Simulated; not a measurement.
# Levels of theory for the phonons of SnTe (Fm-3m), part 3 of 3

Wanted: the same phonon run on SnTe (Fm-3m) at several levels of theory.

DFT PBEsol, scalar-relativistic, plane waves, PAW; PAW set soft_1 (the session's first sound run).

So far, highest optical mode at the zone centre (no LO-TO term) (cm⁻¹): step 4 (phonons at this level, cutoff 420 eV, spin none, PBEsol, PAW; PAW set soft_1) -22.4; step 6 (LDA, PAW; PAW set soft_1, cell volume -2.5 %) -19.2; step 8 (PBE, PAW; PAW set soft_1, cell volume +6.0 %) -67.5; step 10 (r2SCAN, PAW; PAW set soft_1, cell volume +4.2 %, cutoff 500 eV) -62.6.

The database entry behind the starting cell differs from later determinations by our own check (about 0.3 % short), so it need not match the best structure at ambient conditions.

## 11. Relaxation at the next level, cutoff 420 eV, spin spin-orbit

PBE is the common GGA; it tends to give cells a little large. Spin-orbit coupling is switched on, since it can soften modes where heavy elements set the states near the gap or the Fermi level. The cell is relaxed at this level first, starting from the base cell; the level goes from PBEsol, PAW; PAW set soft_1 to PBE+SOC, PAW; PAW set soft_1. More than one thing changes, so a shift can't be laid on one alone.

This step: DFT PBE, spin-orbit coupling, plane waves, PAW; PAW set soft_1.

The input, input.yaml:

```yaml
crystal:
  lattice:
    - [0.0, 3.1443096696, 3.1443096696]
    - [3.1443096696, 0.0, 3.1443096696]
    - [3.1443096696, 3.1443096696, 0.0]
  atoms:
    - { symbol: Sn, position: [0.0, 0.0, 0.0] }
    - { symbol: Te, position: [0.5, 0.5, 0.5] }
kpoints:
  mp_grid: { grid: [8, 8, 8] }
hamiltonian:
  xc: pbe
  pseudopotentials: { kind: paw_fr, paw: { folder: soft_1 } }
scf:
  occupations: { method: gaussian, width: 0.01 }
output:
  forces: true
  stress: true
  eigenvalues: true
magnetization:
  noncollinear: true
  spin_orbit: true
relax:
  adjacent_minimum: "off"
  f_tol: 0.001
  max_steps: 60
  cell: { stress_tol: 0.01 }
```

Command:

```
> dft run input.yaml --threads 8 --pin off --max-ram 16384MiB --backend cpu --events-out ev --progress --plain --runs-dir out
```

Numbers of over 12 decimals in the logs are rounded to 6 here.

The program printed:

```text
[...]
non-collinear run that drives no moment, with spin-orbit: no starting moment large enough to seed its density (crystal.atoms[].spin), no starting occupations that ask for one, no magnetisation constraint and no magnetic field, so the semilocal B_xc is pinned to zero
Crystal: 2 atoms, lattice volume = 62.174 Å³
[...]
k-point 28: bands = [... 26 lower, 4.4986, 4.4986, 8.1142, 8.1142, 9.7831, 9.7831, 13.4169, 13.4169, ... 4 higher]
--- Relaxed structure (4 steps of the walk, 4 accepted, 1 SCFs on fresh bases) ---
[...]
cell:  # Å, volume = 65.8147 Å³
    - [0, 3.204530, 3.204530]
    - [3.204530, 0, 3.204530]
    - [3.204530, 3.204530, 0]
  atoms:
    - { symbol: Sn, position: [0, 0, 0] }
    - { symbol: Te, position: [0.5, 0.5, 0.5] }
[key lines of the parts left out:]
SCF converged after 7 iterations
Magnetization: |M| = 0.0000 μB,  M = (+0.0000, +0.0000, +0.0000) μB
Free energy (F): -13009.767880 eV
Fermi energy:    8.930170 eV
P = ⅓ Tr σ = 0.0018 GPa (0.018 kbar)
```

Run time: 9.7 s. Hardware: 8 threads of Arm Neoverse V2, shared host; peak memory 0.74 GiB; 67 s of CPU time.

Relaxation path:

```
step  energy less that of the first step (eV)  largest force component (eV/Å)  pressure (GPa)  volume (Å³)
   1                                   0.0000                          0.0000            2.63        62.17
   2                                  -0.0248                          0.0000           -0.72        67.05
   3                                  -0.0278                          0.0000           -0.07        65.94
   4                                  -0.0278                          0.0000            0.00        65.81
  5*                                  -0.0284                          0.0000            0.00        65.81
```

Relaxation steps marked * repeat the geometry before them on a plane-wave basis chosen anew for their cell, so energy and pressure can jump there.

The run keeps the 48 symmetry operations that it works with, so distortions that break them were not tested.

```
conventional cell, symmetrised  before  after  change
                         a (Å)   6.289  6.409  +1.9 %
                         b (Å)   6.289  6.409  +1.9 %
                         c (Å)   6.289  6.409  +1.9 %
              volume (Å³/atom)   31.09  32.91  +5.9 %
```

The relaxed structure:

```xyz
2
Lattice="0.0000 3.2045 3.2045 3.2045 0.0000 3.2045 3.2045 3.2045 0.0000" Properties=species:S:1:pos:R:3 pbc="T T T"
Sn    0.0000    0.0000    0.0000
Te    3.2045    3.2045    3.2045
```

The volume is 32.91 Å³/atom, +5.9 % against the base level.

The cell grew by 5.9 % in volume.

## 12. Phonons at this level, cutoff 420 eV, spin spin-orbit

Phonons at this level's own cell.

input.yaml, the sections that differ from step 11:

```yaml
crystal:
  lattice:
    - [0.0, 3.2045304393, 3.2045304393]
    - [3.2045304393, 0.0, 3.2045304393]
    - [3.2045304393, 3.2045304393, 0.0]
  atoms:
    - { symbol: Sn, position: [0.0, 0.0, 0.0] }
    - { symbol: Te, position: [0.5, 0.5, 0.5] }
output:
  eigenvalues: true
phonons:
  method: dfpt
# kpoints, hamiltonian, scf, magnetization: as in step 11
# relax: removed
```

The program printed:

```text
[...]
Crystal: 2 atoms, lattice volume = 65.815 Å³
Basis set: ecut = 420 eV, 1243 PW (Γ), exchange–correlation on 64×64×64 points (8 copies of the dense FFT grid, shifted against one another)
Bands: 38, of which v1, the nominal top of the filled ones, is band 30 counted from 1 (29 counted from 0)
Symmetry: 48 space group operations + 48 with time reversal
[...]
k-point 2: bands = [... 26 lower, 7.2962, 7.2962, 8.0312, 8.0312, 10.1423, 10.1423, 10.7099, 10.7099, ... 4 higher]
  k-point 58: bands = [... 26 lower, 4.4986, 4.4986, 8.1142, 8.1142, 9.7831, 9.7831, 13.4169, 13.4169, ... 4 higher]
[...]
ASR residual: 1.205e-4 → 0.000e0 eV/Å²; symmetrization residual: 2.803e-7 eV/Å²
  ASR residual per site (eV/Å²): 1.21e-4 6.82e-5
  Γ frequencies (cm⁻¹): -53.20 -53.20 -53.20 0.00 0.00 0.00
[...]
[key lines of the parts left out:]
SCF converged after 10 iterations
Magnetization: |M| = 0.0000 μB,  M = (+0.0000, +0.0000, +0.0000) μB
Free energy (F): -13009.767880 eV
Fermi energy:    8.930170 eV
```

Wall time 15 s (8 threads); peak memory 1.2 GiB; 1.8 min of CPU time.

Without the LO-TO term. Patterns of degenerate modes are one choice out of their space. Modes at Γ, with each element's share of the kinetic energy (negative means imaginary):

```
mode  frequency (cm⁻¹)  symmetry  Sn %  Te %
   1             -53.2       T1u    52    48
   2             -53.2       T1u    52    48
   3             -53.2       T1u    52    48
   4               0.0  acoustic    48    52
   5               0.0  acoustic    48    52
   6               0.0  acoustic    48    52
```

The highest optical mode at the zone centre (no LO-TO term) is -53.2 cm⁻¹, -30.8 cm⁻¹ against the base run, at a volume +5.9 % from the base.

## 13. The series together

Times are for 8 threads of Arm Neoverse V2, shared host. Results by setting:

```
no.                         level  highest optical mode at the zone centre (no LO-TO term) (cm⁻¹)  volume per atom (Å³)   time  memory (GiB)
  1   PBEsol, PAW; PAW set soft_1                                                          -22.38                 31.09  3.3 s          0.53
  2      LDA, PAW; PAW set soft_1                                                          -19.16                 30.32  3.2 s          0.50
  3      PBE, PAW; PAW set soft_1                                                          -67.55                 32.97  3.5 s          0.55
  4   r2SCAN, PAW; PAW set soft_1                                                          -62.56                 32.39   13 s           1.7
  5  PBE+SOC, PAW; PAW set soft_1                                                           -53.2                 32.91   15 s           1.2
```

## 14. Summary of results

| Item | Value |
| --- | --- |
| highest optical mode at the zone centre (no LO-TO term), PBEsol, PAW; PAW set soft_1 | -22.4 cm⁻¹ |
| highest optical mode at the zone centre (no LO-TO term), LDA, PAW; PAW set soft_1 | -19.2 cm⁻¹ |
| highest optical mode at the zone centre (no LO-TO term), PBE, PAW; PAW set soft_1 | -67.5 cm⁻¹ |
| highest optical mode at the zone centre (no LO-TO term), r2SCAN, PAW; PAW set soft_1 | -62.6 cm⁻¹ |
| highest optical mode at the zone centre (no LO-TO term), PBE+SOC, PAW; PAW set soft_1 | -53.2 cm⁻¹ |

In words: No cheaper rung comes within 2 % of the dearest one (PBE+SOC, PAW; PAW set soft_1, -53 cm⁻¹) in this frequency. Cost alone does not say which rung is right; that takes a measurement or a higher method. Across the rungs the highest optical mode at the zone centre (no LO-TO term) spans -68 cm⁻¹ (PBE, PAW; PAW set soft_1) to -19 cm⁻¹ (LDA, PAW; PAW set soft_1), a spread of 216.2 % of the base value, while the cell spans 30.32 (LDA, PAW; PAW set soft_1) to 32.97 Å³/atom (PBE, PAW; PAW set soft_1). The structure has imaginary modes at every level. The phonon runs cost from 20 s (LDA, PAW; PAW set soft_1) to 1.8 min (PBE+SOC, PAW; PAW set soft_1) of CPU time. The PAW files were made for PBE and serve the other functionals too. These are harmonic frequencies at zero temperature: anharmonic shifts, linewidths and thermal expansion are left out.

[Logs are printed without paths, hosts, clocks, repeated set-up lines and the standing remarks that a program may print on its own settings, such as how far it seeks lower states.]

[Hosts, paths, dates, database ids (printed as entryN), source tags and the programs' standing remarks are cut or masked in the printed files.]
